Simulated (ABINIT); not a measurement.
# Na2H6Pt (Fm-3m): changed settings of a GW run in ABINIT, part 2 of 3

Aim: change inputs of a GW run on Na2H6Pt (Fm-3m) and see what moves.

ABINIT 10.8.3.22 (patched build); LDA and many-body steps on it, plane waves. Known limits of the many-body steps: not at the basis limit; no spin polarisation; d states lean on the start; no spin-orbit coupling; coarse k mesh.

So far. Step 2 (Screening, 2×2×2 mesh, 53 bands, screening to 87.1 eV): Local fields lower ε∞ by 19 %. On a Γ-centred mesh this coarse the value itself is usually too large, while a short band sum pulls it down. Step 3 (Base): The gap on the mesh goes from 3.34 eV to 5.46 eV, a correction of +2.11 eV.

### Step 5. Fewer bands in the self-energy

Level of this step: G0W0 on LDA, plane waves, norm-conserving pseudopotentials (ABINIT).

Input file run.abi:

```
acell 3*1.0 Angstrom
rprim 
  0.000000000000 3.629315950000 3.629315950000
  3.629315950000 0.000000000000 3.629315950000
  3.629315950000 3.629315950000 0.000000000000
ntypat 3
znucl 11 1 78
natom 9
typat 1 1 2 2 2 2 2 2 3
xred 
  0.750000000000 0.750000000000 0.750000000000
  0.250000000000 0.250000000000 0.250000000000
  0.774464350000 0.774464350000 0.225535650000
  0.225535650000 0.774464350000 0.225535650000
  0.774464350000 0.225535650000 0.225535650000
  0.225535650000 0.225535650000 0.774464350000
  0.774464350000 0.225535650000 0.774464350000
  0.225535650000 0.774464350000 0.774464350000
  0.000000000000 0.000000000000 0.000000000000
pp_dirpath "pseudos"
pseudos "Na.upf, H.upf, Pt.upf"
ecut 38
ngkpt 2 2 2
nshiftk 1
shiftk 0 0 0
kptopt 1
chksymbreak 0
istwfk *1
occopt 1
irdwfk 1
optdriver 4
nband 31
gwcalctyp 0
ecutsigx 38
symsigma 1
nkptgw 3
kptgw 
  0.5000000000 0.0000000000 0.0000000000
  0.5000000000 0.5000000000 0.0000000000
  0.0000000000 0.0000000000 0.0000000000
bdgw 
  20 23
  20 23
  19 24
ecuteps 3.2
irdscr 1
ppmodel 1
indata_prefix "in"
outdata_prefix "out"
tmpdata_prefix "tmp"
```

On the command line:

```
$ abinit run.abi > log
```

The log of the run:

```text
.Version 10.8.3.22 of ABINIT. v10.8.2 released Aug 2026.

 Symmetries : space group Fm -3 m (#225); Bravais cF (face-center cubic)
[... echo of the input left out ...]
== DATASET  1 ==================================================================
-   mpi_nproc: 1, omp_nthreads: -1 (-1 if OMP is not activated)

--- !DatasetInfo
iteration_state: {dtset: 1, }
dimensions: {natom: 9, nkpt: 3, mband: 31, nsppol: 1, nspinor: 1, nspden: 1, mpw: 7239, }
cutoff_energies: {ecut:  38.0, pawecutdg:  -1.0, }
electrons: {nelect:   4.20000000E+01, charge:   0.00000000E+00, occopt:   1.00000000E+00, tsmear:   1.00000000E-02, }

 SIGMA: Calculation of the GW corrections

 Based on a program developped by R.W. Godby, V. Olevano, G. Onida, and L. Reining.
 Incorporated in ABINIT by V. Olevano, G.-M. Rignanese, and M. Torrent.
.Using double precision arithmetic ; gwpc =  8

[... cell and pseudopotentials left out ...]
--------------------------------------------------------------------------------

 ==== K-mesh for the wavefunctions ====
 Number of points in the irreducible wedge :     3
[... list of points left out ...]
 Together with 48 symmetry operations and time-reversal symmetry
 yields     8 points in the full Brillouin Zone.

 ==== Q-mesh for screening function ====
 Number of points in the irreducible wedge :     3
[... list of points left out ...]
 Together with 48 symmetry operations and time-reversal symmetry
 yields     8 points in the full Brillouin Zone.

 vcoul_init : cutoff-mode = AUXILIARY_FUNCTION
 q-points for optical limit:   1
     1)      0.000010    0.000020    0.000030
 setmesh: FFT mesh size selected  =    54x   54x   54
          total number of points  =       157464

 Number of electrons calculated from density =   42.0000; Expected =   42.0000
[...]
Perturbative Calculation

--- !SelfEnergy_ee
iteration_state: {dtset: 1, }
kpoint     : [   0.500,    0.000,    0.000, ]
spin       : 1
KS_gap     :    5.659
QP_gap     :    8.023
Delta_QP_KS:    2.364
data: !SigmaeeData |
     Band     E0 <VxcDFT>   SigX SigC(E0)      Z dSigC/dE  Sig(E)    E-E0       E
       20   0.268 -12.043 -14.985   2.895   0.826  -0.211 -12.082  -0.039   0.229
       21   0.268 -12.043 -14.985   2.895   0.826  -0.211 -12.082  -0.039   0.229
       22   5.927 -13.071  -8.494  -1.814   0.842  -0.188 -10.746   2.325   8.252
[...]
--- !SelfEnergy_ee
iteration_state: {dtset: 1, }
kpoint     : [   0.500,    0.500,    0.000, ]
spin       : 1
KS_gap     :    4.115
QP_gap     :    6.306
Delta_QP_KS:    2.191
data: !SigmaeeData |
     Band     E0 <VxcDFT>   SigX SigC(E0)      Z dSigC/dE  Sig(E)    E-E0       E
[...]
--- !SelfEnergy_ee
iteration_state: {dtset: 1, }
kpoint     : [   0.000,    0.000,    0.000, ]
spin       : 1
KS_gap     :    5.839
QP_gap     :    8.210
Delta_QP_KS:    2.371
data: !SigmaeeData |
     Band     E0 <VxcDFT>   SigX SigC(E0)      Z dSigC/dE  Sig(E)    E-E0       E
[...]
23   7.578 -14.647  -9.643  -1.794   0.834  -0.199 -11.969   2.678  10.256
       24   7.578 -14.647  -9.643  -1.794   0.834  -0.199 -11.969   2.678  10.256

 New Fermi energy :        1.070085E-01 Ha ,    2.911850E+00 eV

 === QP Band Gaps ===
  >>>> For spin  1
   Minimum direct gap =   6.3058 [eV], located at k-point      :   0.5000  0.5000  0.0000
   Fundamental gap    =   5.3659 [eV], Top of valence bands at :   0.5000  0.0000  0.0000
                                       Bottom of conduction at :   0.5000  0.5000  0.0000

== END DATASET(S) ==============================================================
================================================================================

 -outvars: echo values of variables after computation  --------
           etotal      0.0000000000E+00
            nband          31
             nkpt           3
          spgroup         225
 [... the other variables as echoed above ...]

 Calculation completed.
```

Run time: 8.7 s. Hardware: 1 MPI rank of Arm Neoverse V1, shared host; peak memory 0.33 GiB.

This step gave:

```
G0W0 gap on the points computed              : 5.366 eV
starting gap on the mesh                     : 3.341 eV
k of the valence top                         : 0.5, 0, 0
k of the conduction bottom                   : 0.5, 0.5, 0
Z at the valence top                         : 0.826
Z at the conduction bottom                   : 0.845
least direct G0W0 gap on the computed points : 6.306 eV
```

### Step 6. Exchange cutoff

run.abi, as its differences from that of step 5:

```diff
@@ -31,5 +31,5 @@
 optdriver 4
-nband 31
+nband 53
 gwcalctyp 0
-ecutsigx 38
+ecutsigx 11.4
 symsigma 1
```

On the command line:

```
$ abinit run.abi > log
```

The log of the run:

```text
.Version 10.8.3.22 of ABINIT. v10.8.2 released Aug 2026.

 Symmetries : space group Fm -3 m (#225); Bravais cF (face-center cubic)
[... echo of the input left out ...]
== DATASET  1 ==================================================================
-   mpi_nproc: 1, omp_nthreads: -1 (-1 if OMP is not activated)

--- !DatasetInfo
iteration_state: {dtset: 1, }
dimensions: {natom: 9, nkpt: 3, mband: 53, nsppol: 1, nspinor: 1, nspden: 1, mpw: 7239, }
cutoff_energies: {ecut:  38.0, pawecutdg:  -1.0, }
electrons: {nelect:   4.20000000E+01, charge:   0.00000000E+00, occopt:   1.00000000E+00, tsmear:   1.00000000E-02, }

 SIGMA: Calculation of the GW corrections

 Based on a program developped by R.W. Godby, V. Olevano, G. Onida, and L. Reining.
 Incorporated in ABINIT by V. Olevano, G.-M. Rignanese, and M. Torrent.
.Using double precision arithmetic ; gwpc =  8

[... cell and pseudopotentials left out ...]
--------------------------------------------------------------------------------

 ==== K-mesh for the wavefunctions ====
 Number of points in the irreducible wedge :     3
[... list of points left out ...]
 Together with 48 symmetry operations and time-reversal symmetry
 yields     8 points in the full Brillouin Zone.

 ==== Q-mesh for screening function ====
 Number of points in the irreducible wedge :     3
[... list of points left out ...]
 Together with 48 symmetry operations and time-reversal symmetry
 yields     8 points in the full Brillouin Zone.

 vcoul_init : cutoff-mode = AUXILIARY_FUNCTION
 q-points for optical limit:   1
     1)      0.000010    0.000020    0.000030
 setmesh: FFT mesh size selected  =    45x   45x   45
          total number of points  =        91125

 Number of electrons calculated from density =   42.0000; Expected =   42.0000
[...]
Perturbative Calculation

--- !SelfEnergy_ee
iteration_state: {dtset: 1, }
kpoint     : [   0.500,    0.000,    0.000, ]
spin       : 1
KS_gap     :    5.659
QP_gap     :    8.128
Delta_QP_KS:    2.469
data: !SigmaeeData |
     Band     E0 <VxcDFT>   SigX SigC(E0)      Z dSigC/dE  Sig(E)    E-E0       E
       20   0.268 -12.043 -14.928   2.361   0.817  -0.225 -12.471  -0.428  -0.160
       21   0.268 -12.043 -14.928   2.361   0.817  -0.225 -12.471  -0.428  -0.160
       22   5.927 -13.071  -8.275  -2.337   0.830  -0.205 -11.030   2.041   7.968
[...]
--- !SelfEnergy_ee
iteration_state: {dtset: 1, }
kpoint     : [   0.500,    0.500,    0.000, ]
spin       : 1
KS_gap     :    4.115
QP_gap     :    6.427
Delta_QP_KS:    2.313
data: !SigmaeeData |
     Band     E0 <VxcDFT>   SigX SigC(E0)      Z dSigC/dE  Sig(E)    E-E0       E
[...]
--- !SelfEnergy_ee
iteration_state: {dtset: 1, }
kpoint     : [   0.000,    0.000,    0.000, ]
spin       : 1
KS_gap     :    5.839
QP_gap     :    8.115
Delta_QP_KS:    2.276
data: !SigmaeeData |
     Band     E0 <VxcDFT>   SigX SigC(E0)      Z dSigC/dE  Sig(E)    E-E0       E
[...]
23   7.578 -14.647  -9.410  -2.434   0.820  -0.220 -12.350   2.297   9.876
       24   7.578 -14.647  -9.410  -2.434   0.820  -0.220 -12.350   2.297   9.876

 New Fermi energy :        9.634009E-02 Ha ,    2.621547E+00 eV

 === QP Band Gaps ===
  >>>> For spin  1
   Minimum direct gap =   6.4274 [eV], located at k-point      :   0.5000  0.5000  0.0000
   Fundamental gap    =   5.5626 [eV], Top of valence bands at :   0.5000  0.0000  0.0000
                                       Bottom of conduction at :   0.5000  0.5000  0.0000

== END DATASET(S) ==============================================================
================================================================================

 -outvars: echo values of variables after computation  --------
           etotal      0.0000000000E+00
            nband          53
             nkpt           3
          spgroup         225
 [... the other variables as echoed above ...]

 Calculation completed.
```

Run time: 9.3 s. Hardware: 1 MPI rank; peak memory 0.29 GiB.

Numbers from this step:

```
G0W0 gap on the points computed              : 5.563 eV
starting gap on the mesh                     : 3.341 eV
k of the valence top                         : 0.5, 0, 0
k of the conduction bottom                   : 0.5, 0.5, 0
Z at the valence top                         : 0.817
Z at the conduction bottom                   : 0.836
least direct G0W0 gap on the computed points : 6.428 eV
```

### Step 7. Scissors in G

run.abi, as its differences from that of step 6:

```diff
@@ -33,3 +33,3 @@
 gwcalctyp 0
-ecutsigx 11.4
+ecutsigx 38
 symsigma 1
@@ -47,2 +47,3 @@
 ppmodel 1
+mbpt_sciss 0.5 eV
 indata_prefix "in"
```

On the command line:

```
$ abinit run.abi > log
```

The log of the run:

```text
.Version 10.8.3.22 of ABINIT. v10.8.2 released Aug 2026.

 Symmetries : space group Fm -3 m (#225); Bravais cF (face-center cubic)
[... echo of the input left out ...]
== DATASET  1 ==================================================================
-   mpi_nproc: 1, omp_nthreads: -1 (-1 if OMP is not activated)

--- !DatasetInfo
iteration_state: {dtset: 1, }
dimensions: {natom: 9, nkpt: 3, mband: 53, nsppol: 1, nspinor: 1, nspden: 1, mpw: 7239, }
cutoff_energies: {ecut:  38.0, pawecutdg:  -1.0, }
electrons: {nelect:   4.20000000E+01, charge:   0.00000000E+00, occopt:   1.00000000E+00, tsmear:   1.00000000E-02, }

 SIGMA: Calculation of the GW corrections

 Based on a program developped by R.W. Godby, V. Olevano, G. Onida, and L. Reining.
 Incorporated in ABINIT by V. Olevano, G.-M. Rignanese, and M. Torrent.
.Using double precision arithmetic ; gwpc =  8

[... cell and pseudopotentials left out ...]
--------------------------------------------------------------------------------

 ==== K-mesh for the wavefunctions ====
 Number of points in the irreducible wedge :     3
[... list of points left out ...]
 Together with 48 symmetry operations and time-reversal symmetry
 yields     8 points in the full Brillouin Zone.

 ==== Q-mesh for screening function ====
 Number of points in the irreducible wedge :     3
[... list of points left out ...]
 Together with 48 symmetry operations and time-reversal symmetry
 yields     8 points in the full Brillouin Zone.

 vcoul_init : cutoff-mode = AUXILIARY_FUNCTION
 q-points for optical limit:   1
     1)      0.000010    0.000020    0.000030
 setmesh: FFT mesh size selected  =    54x   54x   54
          total number of points  =       157464

 Number of electrons calculated from density =   42.0000; Expected =   42.0000
[...]
Perturbative Calculation

--- !SelfEnergy_ee
iteration_state: {dtset: 1, }
kpoint     : [   0.500,    0.000,    0.000, ]
spin       : 1
KS_gap     :    5.659
QP_gap     :    8.050
Delta_QP_KS:    2.391
data: !SigmaeeData |
     Band     E0 <VxcDFT>   SigX SigC(E0)      Z dSigC/dE  Sig(E)    E-E0       E
       20   0.268 -12.043 -14.985   2.381   0.817  -0.223 -12.502  -0.459  -0.191
       21   0.268 -12.043 -14.985   2.381   0.817  -0.223 -12.502  -0.459  -0.191
       22   5.927 -13.071  -8.494  -2.354   0.831  -0.204 -11.140   1.932   7.858
[...]
--- !SelfEnergy_ee
iteration_state: {dtset: 1, }
kpoint     : [   0.500,    0.500,    0.000, ]
spin       : 1
KS_gap     :    4.115
QP_gap     :    6.384
Delta_QP_KS:    2.269
data: !SigmaeeData |
     Band     E0 <VxcDFT>   SigX SigC(E0)      Z dSigC/dE  Sig(E)    E-E0       E
[...]
--- !SelfEnergy_ee
iteration_state: {dtset: 1, }
kpoint     : [   0.000,    0.000,    0.000, ]
spin       : 1
KS_gap     :    5.839
QP_gap     :    8.148
Delta_QP_KS:    2.309
data: !SigmaeeData |
     Band     E0 <VxcDFT>   SigX SigC(E0)      Z dSigC/dE  Sig(E)    E-E0       E
[...]
23   7.578 -14.647  -9.643  -2.452   0.820  -0.219 -12.464   2.184   9.762
       24   7.578 -14.647  -9.643  -2.452   0.820  -0.219 -12.464   2.184   9.762

 New Fermi energy :        9.416553E-02 Ha ,    2.562375E+00 eV

 === QP Band Gaps ===
  >>>> For spin  1
   Minimum direct gap =   6.3844 [eV], located at k-point      :   0.5000  0.5000  0.0000
   Fundamental gap    =   5.5071 [eV], Top of valence bands at :   0.5000  0.0000  0.0000
                                       Bottom of conduction at :   0.5000  0.5000  0.0000

== END DATASET(S) ==============================================================
================================================================================

 -outvars: echo values of variables after computation  --------
           etotal      0.0000000000E+00
            nband          53
             nkpt           3
          spgroup         225
 [... the other variables as echoed above ...]

 Calculation completed.
```

Elapsed: 11 s, on 1 MPI rank; peak memory 0.34 GiB.

Numbers from this step:

| Quantity | Value |
| --- | --- |
| G0W0 gap on the points computed | 5.507 eV |
| starting gap on the mesh | 3.341 eV |
| k of the valence top | 0.5, 0, 0 |
| k of the conduction bottom | 0.5, 0.5, 0 |
| Z at the valence top | 0.817 |
| Z at the conduction bottom | 0.837 |
| least direct G0W0 gap on the computed points | 6.384 eV |

### Step 8. Screening cutoff above the file's

run.abi, as its differences from that of step 7:

```diff
@@ -44,6 +44,5 @@
   19 24
-ecuteps 3.2
+ecuteps 12.8
 irdscr 1
 ppmodel 1
-mbpt_sciss 0.5 eV
 indata_prefix "in"
```

On the command line:

```
$ abinit run.abi > log
```

The log of the run:

```text
.Version 10.8.3.22 of ABINIT. v10.8.2 released Aug 2026.

 Symmetries : space group Fm -3 m (#225); Bravais cF (face-center cubic)
[... echo of the input left out ...]
== DATASET  1 ==================================================================
-   mpi_nproc: 1, omp_nthreads: -1 (-1 if OMP is not activated)

--- !DatasetInfo
iteration_state: {dtset: 1, }
dimensions: {natom: 9, nkpt: 3, mband: 53, nsppol: 1, nspinor: 1, nspden: 1, mpw: 7239, }
cutoff_energies: {ecut:  38.0, pawecutdg:  -1.0, }
electrons: {nelect:   4.20000000E+01, charge:   0.00000000E+00, occopt:   1.00000000E+00, tsmear:   1.00000000E-02, }

 SIGMA: Calculation of the GW corrections

 Based on a program developped by R.W. Godby, V. Olevano, G. Onida, and L. Reining.
 Incorporated in ABINIT by V. Olevano, G.-M. Rignanese, and M. Torrent.
.Using double precision arithmetic ; gwpc =  8

[... cell and pseudopotentials left out ...]
--------------------------------------------------------------------------------

 ==== K-mesh for the wavefunctions ====
 Number of points in the irreducible wedge :     3
[... list of points left out ...]
 Together with 48 symmetry operations and time-reversal symmetry
 yields     8 points in the full Brillouin Zone.

 ==== Q-mesh for screening function ====
 Number of points in the irreducible wedge :     3
[... list of points left out ...]
 Together with 48 symmetry operations and time-reversal symmetry
 yields     8 points in the full Brillouin Zone.

 vcoul_init : cutoff-mode = AUXILIARY_FUNCTION
 q-points for optical limit:   1
     1)      0.000010    0.000020    0.000030
 setmesh: FFT mesh size selected  =    54x   54x   54
          total number of points  =       157464

 Number of electrons calculated from density =   42.0000; Expected =   42.0000
[...]
Perturbative Calculation

--- !SelfEnergy_ee
iteration_state: {dtset: 1, }
kpoint     : [   0.500,    0.000,    0.000, ]
spin       : 1
KS_gap     :    5.659
QP_gap     :    7.993
Delta_QP_KS:    2.334
data: !SigmaeeData |
     Band     E0 <VxcDFT>   SigX SigC(E0)      Z dSigC/dE  Sig(E)    E-E0       E
       20   0.268 -12.043 -14.985   2.361   0.817  -0.225 -12.518  -0.475  -0.207
       21   0.268 -12.043 -14.985   2.361   0.817  -0.225 -12.518  -0.475  -0.207
       22   5.927 -13.071  -8.494  -2.337   0.830  -0.205 -11.212   1.859   7.786
[...]
--- !SelfEnergy_ee
iteration_state: {dtset: 1, }
kpoint     : [   0.500,    0.500,    0.000, ]
spin       : 1
KS_gap     :    4.115
QP_gap     :    6.332
Delta_QP_KS:    2.217
data: !SigmaeeData |
     Band     E0 <VxcDFT>   SigX SigC(E0)      Z dSigC/dE  Sig(E)    E-E0       E
[...]
--- !SelfEnergy_ee
iteration_state: {dtset: 1, }
kpoint     : [   0.000,    0.000,    0.000, ]
spin       : 1
KS_gap     :    5.839
QP_gap     :    8.093
Delta_QP_KS:    2.254
data: !SigmaeeData |
     Band     E0 <VxcDFT>   SigX SigC(E0)      Z dSigC/dE  Sig(E)    E-E0       E
[...]
23   7.578 -14.647  -9.643  -2.434   0.820  -0.220 -12.541   2.106   9.685
       24   7.578 -14.647  -9.643  -2.434   0.820  -0.220 -12.541   2.106   9.685

 New Fermi energy :        9.263097E-02 Ha ,    2.520617E+00 eV

 === QP Band Gaps ===
  >>>> For spin  1
   Minimum direct gap =   6.3321 [eV], located at k-point      :   0.5000  0.5000  0.0000
   Fundamental gap    =   5.4550 [eV], Top of valence bands at :   0.5000  0.0000  0.0000
                                       Bottom of conduction at :   0.5000  0.5000  0.0000

== END DATASET(S) ==============================================================
================================================================================

 -outvars: echo values of variables after computation  --------
           etotal      0.0000000000E+00
            nband          53
             nkpt           3
          spgroup         225
 [... the other variables as echoed above ...]

 Calculation completed.
```

It took 11 s on 1 MPI rank; peak memory 0.34 GiB.

The run ended normally, though the input holds a fault or crude settings.

The fault put into this input: screening cutoff above the file's. It printed a gap of 5.46 eV, the value of the sound run: the program fell back on what its files hold, so an unchanged gap is no proof of convergence.

(Part 2 of 3 ends here.)

[Paths, hosts, dates, memory and timing lines, banners, echoed tables and standing remarks are left out of the program output.]

[Logs are printed without paths, hosts, clocks, repeated set-up lines and the standing remarks that a program may print on its own settings, such as how far it seeks lower states.]

[Runs of the session that timed out or met a known fault of the program may be left out.]

[Hosts, paths, dates, database ids (printed as entryN), source tags and the programs' standing remarks are cut or masked in the printed files.]

[G0W0 gaps are taken among the corrected bands and points alone; a level outside them can change the order at an edge.]

[Where the unnamed code stands beside ABINIT at settings called matched, ABINIT's density can come from a denser mesh and the files from another edition; pairs whose starting gaps differed by over 0.03 eV were left out, so agreement reads better than it is.]
